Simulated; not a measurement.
# The antisite N_Al in AlN (P6_3mc) at charge −1, part 3 of 3

Wanted: the geometry of N_Al at charge −1 in AlN (P6_3mc), and the states that it brings. We take a cell of 72 host atoms with 1 Al taken out and 1 N put in.

Plane-wave PAW DFT, r2SCAN and PBEsol; relaxation and single points of a defect supercell at fixed charge in a uniform background.

So far. Step 3 (Single point on the relaxed structure): Under r2SCAN at the first k-point of a 2×2×2 shifted mesh, the highest filled state is spin up, spread over 5 of 72 atoms, and the lowest empty one, 1.12 eV above it, is spin up, spread over 5 of 72 atoms.

## (4) Single point, PBEsol

Level of this step: plane-wave PAW DFT, PBEsol; single point of a charged defect supercell on the structure relaxed with r2SCAN; PAW set soft_1.

PBEsol on the same structure is run to see how far the result rests on the functional, though not on the errors that semilocal functionals share; the sampling changes too, to one point at (¼, ¼, ¼), so differences hold both changes. This run also reports how far each state near the gap is spread, and the spin density at the nuclei.

The sampling is now one point at (¼, ¼, ¼).

Input file qm1_M1.pbesol/input.yaml:

```yaml
crystal:
  checkpoint: "../qm1_M1.relax.run"
  host: checkpoint
total_charge: -1
basis:
  ecutwfc: 420
  xc_grid: 2
hamiltonian:
  xc: pbesol
  pseudopotentials: { kind: paw, paw: { folder: soft_1 }, xc_functional: pbe }
kpoints:
  mp_grid: { grid: [1, 1, 1], shift: [0.25, 0.25, 0.25] }
magnetization:
  spin_polarized: true
  initial_magnetization: 1
  spin_locking: { lock_magnetization: hard }
scf:
  occupations: { method: fermi_dirac, width: 0.01 }
  max_iter: 60
output:
  forces: true
  eigenvalues: true
  charged_corrections:
    epsilon: [4.49, 4.49, 4.72]
    static_epsilon: [8.15, 8.15, 9.65]
    defect_position: [0.444444, 0.555556, 0.499602]
  eigenstates: { localisation: true }
  populations: true
  efg: {}
  band_densities: [{ bands: [v1, v1] }, { bands: [c1, c1] }]
  write_density: true
  write_potential: true
  volumetric_format: npy
checkpoint:
  write: "../qm1_M1.pbesol.run"
  compress: false
  write_wavefunctions: false
  write_every: 100000
```

Started as:

```bash
> dft run input.yaml --threads 4 --pin off --max-ram 7536MiB --backend cpu --events-out ev --progress --plain --runs-dir out
```

Numbers of over 12 decimals in the logs are rounded to 6 here.

The log of the run:

```text
[...]
Crystal: 72 atoms, lattice volume = 748.907 Å³
Basis set: ecut = 420 eV, 14685 PW (Γ), exchange–correlation on 128×128×144 points (8 copies of the dense FFT grid, shifted against one another)
Bands: 218, of which v1, the nominal top of the filled ones, is band 146 counted from 1 (145 counted from 0)
Symmetry: 1 space group operations
[...]
k-points: 1
[...]
Starting moments: Σ|m| = 1 μB on 1 of 72 sites
[...]
SCF iter   1: F=—  HF=-32501.288276 eV  |F-HF|=—  |Δ(HF+E_count)|=         —  Δρ=6.66e-2 (↑6.66e-2 ↓6.55e-2)  dr2=1.67e2  dr2_m=2.10e-1  M=1.000 μB ∫|m|=1.078 μB  β_m=0.30  ethr=3.10e-3  ⟨swp⟩=6.0  Hψ=1693  notcnv=0  defer=94
[...]
--- Band table (eV) ---
[...]
--- Löwdin populations: 72 sites ---
  site symbol       q [e]    m [muB]
     0     Al      1.9501     0.0001
     1     Al      1.9480     0.0018
  [... 7 atoms left out ...]
     9     Al      1.9525     0.0008
    10      N      5.8928    -0.0402
  [... 1 atom left out ...]
    12     Al      1.9371     0.0007
  [... 20 atoms left out ...]
    33      N      5.0319     0.6928
    34      N      5.4675     0.1394
  [... 4 atoms left out ...]
    39      N      5.9596    -0.0189
    40     Al      1.9592     0.0013
    41     Al      1.9565     0.0008
    42      N      5.9948     0.1071
  [... 29 atoms left out ...]
  spilling = 0.008003 (of n_electrons = 291.000000)
--- Band densities, each state counted as filled ---
  window                                       electrons  max residual (eV)  cut levels
  bands: [v1, v1]                    1.000000 + 1.000000             4.6e-4           0
  bands: [c1, c1]                    1.000000 + 1.000000             2.9e-4           0
[key lines of the parts left out:]
SCF converged after 15 iterations
Magnetization: 1.0000 μB (146.0000 up, 145.0000 down)
Free energy (F): -32450.988897 eV
Fermi energy:    8.972752 (↑ 8.972752, ↓ 8.853298) eV
```

It took 53 s on 4 threads of Intel Xeon Platinum 8259CL at 2.50GHz (Skylake/Cascade Lake), shared host; peak memory 1.9 GiB; 3.3 min of CPU time.

Under PBEsol at one point at (¼, ¼, ¼) the largest force component on this structure is 0.21 eV/Å, so it isn't at rest in these settings.

Under PBEsol at one point at (¼, ¼, ¼), the highest filled state is spin up, spread over 4 of 72 atoms, and the lowest empty one, 0.78 eV above it, is spin up, spread over 5 of 72 atoms.

The largest moments in the atoms' spheres: N34 0.32, N43 0.08, N35 0.06, N11 -0.03, N27 0.01, N40 -0.01 μB.

Contact couplings A = (2/3) μ0 ge μB gN μN ρs / (2S h), for each element's most abundant magnetic isotope:

```csv
atom,isotope,distance from the centre (Å),contact spin density (e/Å³),A (MHz)
Al26,27Al,3.17,0.359,62.0
Al58,27Al,3.14,0.136,23.5
Al33,27Al,3.18,0.110,19.1
N43,14N,2.08,0.296,14.2
N34,14N,0.72,0.276,13.2
```

Spin density in the bc plane at fractional x = 0.444, through the centre, with atoms of Al and N within 0.45 Å of it.

Ten even steps from '_' (-0.20 × 1e-1 e/Å³) to '@' (7.17 × 1e-1 e/Å³), each cell a mean:
```
____________________________________________________
____________________________________________________
____________________________________________________
____________________________________________________
____________________________________________________
____________________________________________________
____________________________________________________
____________________________________________________
____________________________________________________
____________________________________________________
____________________..--::__________________________
____________________::@@%%==--______________________
______________________----##--______________________
__________________________....______________________
____________________________________________________
____________________________________________________
____________________________________________________
____________________________________________________
____________________________________________________
____________________________________________________
____________________________________________________
____________________________________________________
____________________________________________________
____________________________________________________
```
Columns run along b (9.3 Å), rows up along c (10.0 Å). Atoms in or near the plane, at fractional coordinates: Al at (0.21, 0.50), N at (0.22, 0.19), Al at (0.22, 0.00), N at (0.22, 0.69), N at (0.48, 0.50), N at (0.56, 0.18), Al at (0.56, 0.99), N at (0.56, 0.73), Al at (0.89, 0.50), N at (0.89, 0.19), Al at (0.89, 0.00), N at (0.89, 0.69).

From the caveats of place-levels on the r2SCAN run of this state at a 2×2×2 shifted mesh, each cut to its opening words:

- charge −1 (1 μB): flagged: stability check not made

## (5) Outcome

| Property | Result |
| --- | --- |
| charge | −1 |
| total moment | 1.00 μB, locked in the input |
| energy gained in the first finished relaxation of this state as set up | 3.94 eV, from the randomly displaced start |
| largest displacement from the ideal sites (r2SCAN) | 0.73 Å |
| neighbours of N34 (r2SCAN) | N 1.30, N 2.27, N 2.44, Al 2.46, N 2.66, Al 2.78, Al 2.81 Å |
| move of N34 off its site | 0.73 Å |
| highest filled state at the first k-point (r2SCAN, 2×2×2 shifted mesh) | spin up, spread over 5 of 72 atoms |
| lowest empty state at the first k-point (r2SCAN, 2×2×2 shifted mesh) | 1.12 eV above it, spin up, spread over 5 of 72 atoms |
| largest contact hyperfine coupling (r2SCAN, 2×2×2 shifted mesh) | 56 MHz (27Al, Al26) |
| highest filled state at the first k-point (PBEsol, one point at (¼, ¼, ¼)) | spin up, spread over 4 of 72 atoms |
| lowest empty state at the first k-point (PBEsol, one point at (¼, ¼, ¼)) | 0.78 eV above it, spin up, spread over 5 of 72 atoms |

At charge −1 the cell relaxes by 3.94 eV from its start (a figure that depends in part on that start) in its first finished relaxation; after the last one (r2SCAN) atoms stand up to 0.73 Å from the ideal sites; at the first k-point (r2SCAN, 2×2×2 shifted mesh) the highest filled state is spread over 5 of 72 atoms and the lowest empty one lies 1.12 eV above it. place-levels (r2SCAN) holds charge −1 at 1 μB. The energy fell by 3.939 eV from the randomly displaced start; against the sites as typed, N34 ends farthest off, by 0.73 Å, once the mean shift is taken out. N34 ends 0.72 Å from where it was put, so the defect's name tells the start alone. Under r2SCAN at a 2×2×2 shifted mesh the largest force component on this structure is 0.10 eV/Å, so it isn't at rest in these settings. Against a neutral run at the same places, place-levels reads the difference in charge as narrow (1.13 Å where it is widest against the cell, wide from 1.40 Å); the carrier so read can be that of either run. What this leaves open (r2SCAN results): r2SCAN makes the gap too small and tends to spread out bound carriers; force components of up to 0.10 eV/Å remain in a run at the final settings.

[Logs are printed without paths, hosts, clocks, repeated set-up lines and the standing remarks that a program may print on its own settings, such as how far it seeks lower states.]

[Hosts, paths, dates, database ids (printed as entryN), source tags and the programs' standing remarks are cut or masked in the printed files.]

[A defect's name tells the site on which it was built; relaxed atoms can leave that site.]

[For some hosts the program warned that the k-mesh of the response run may be too coarse for force constants and the static dielectric constant; such warnings are not shown here.]
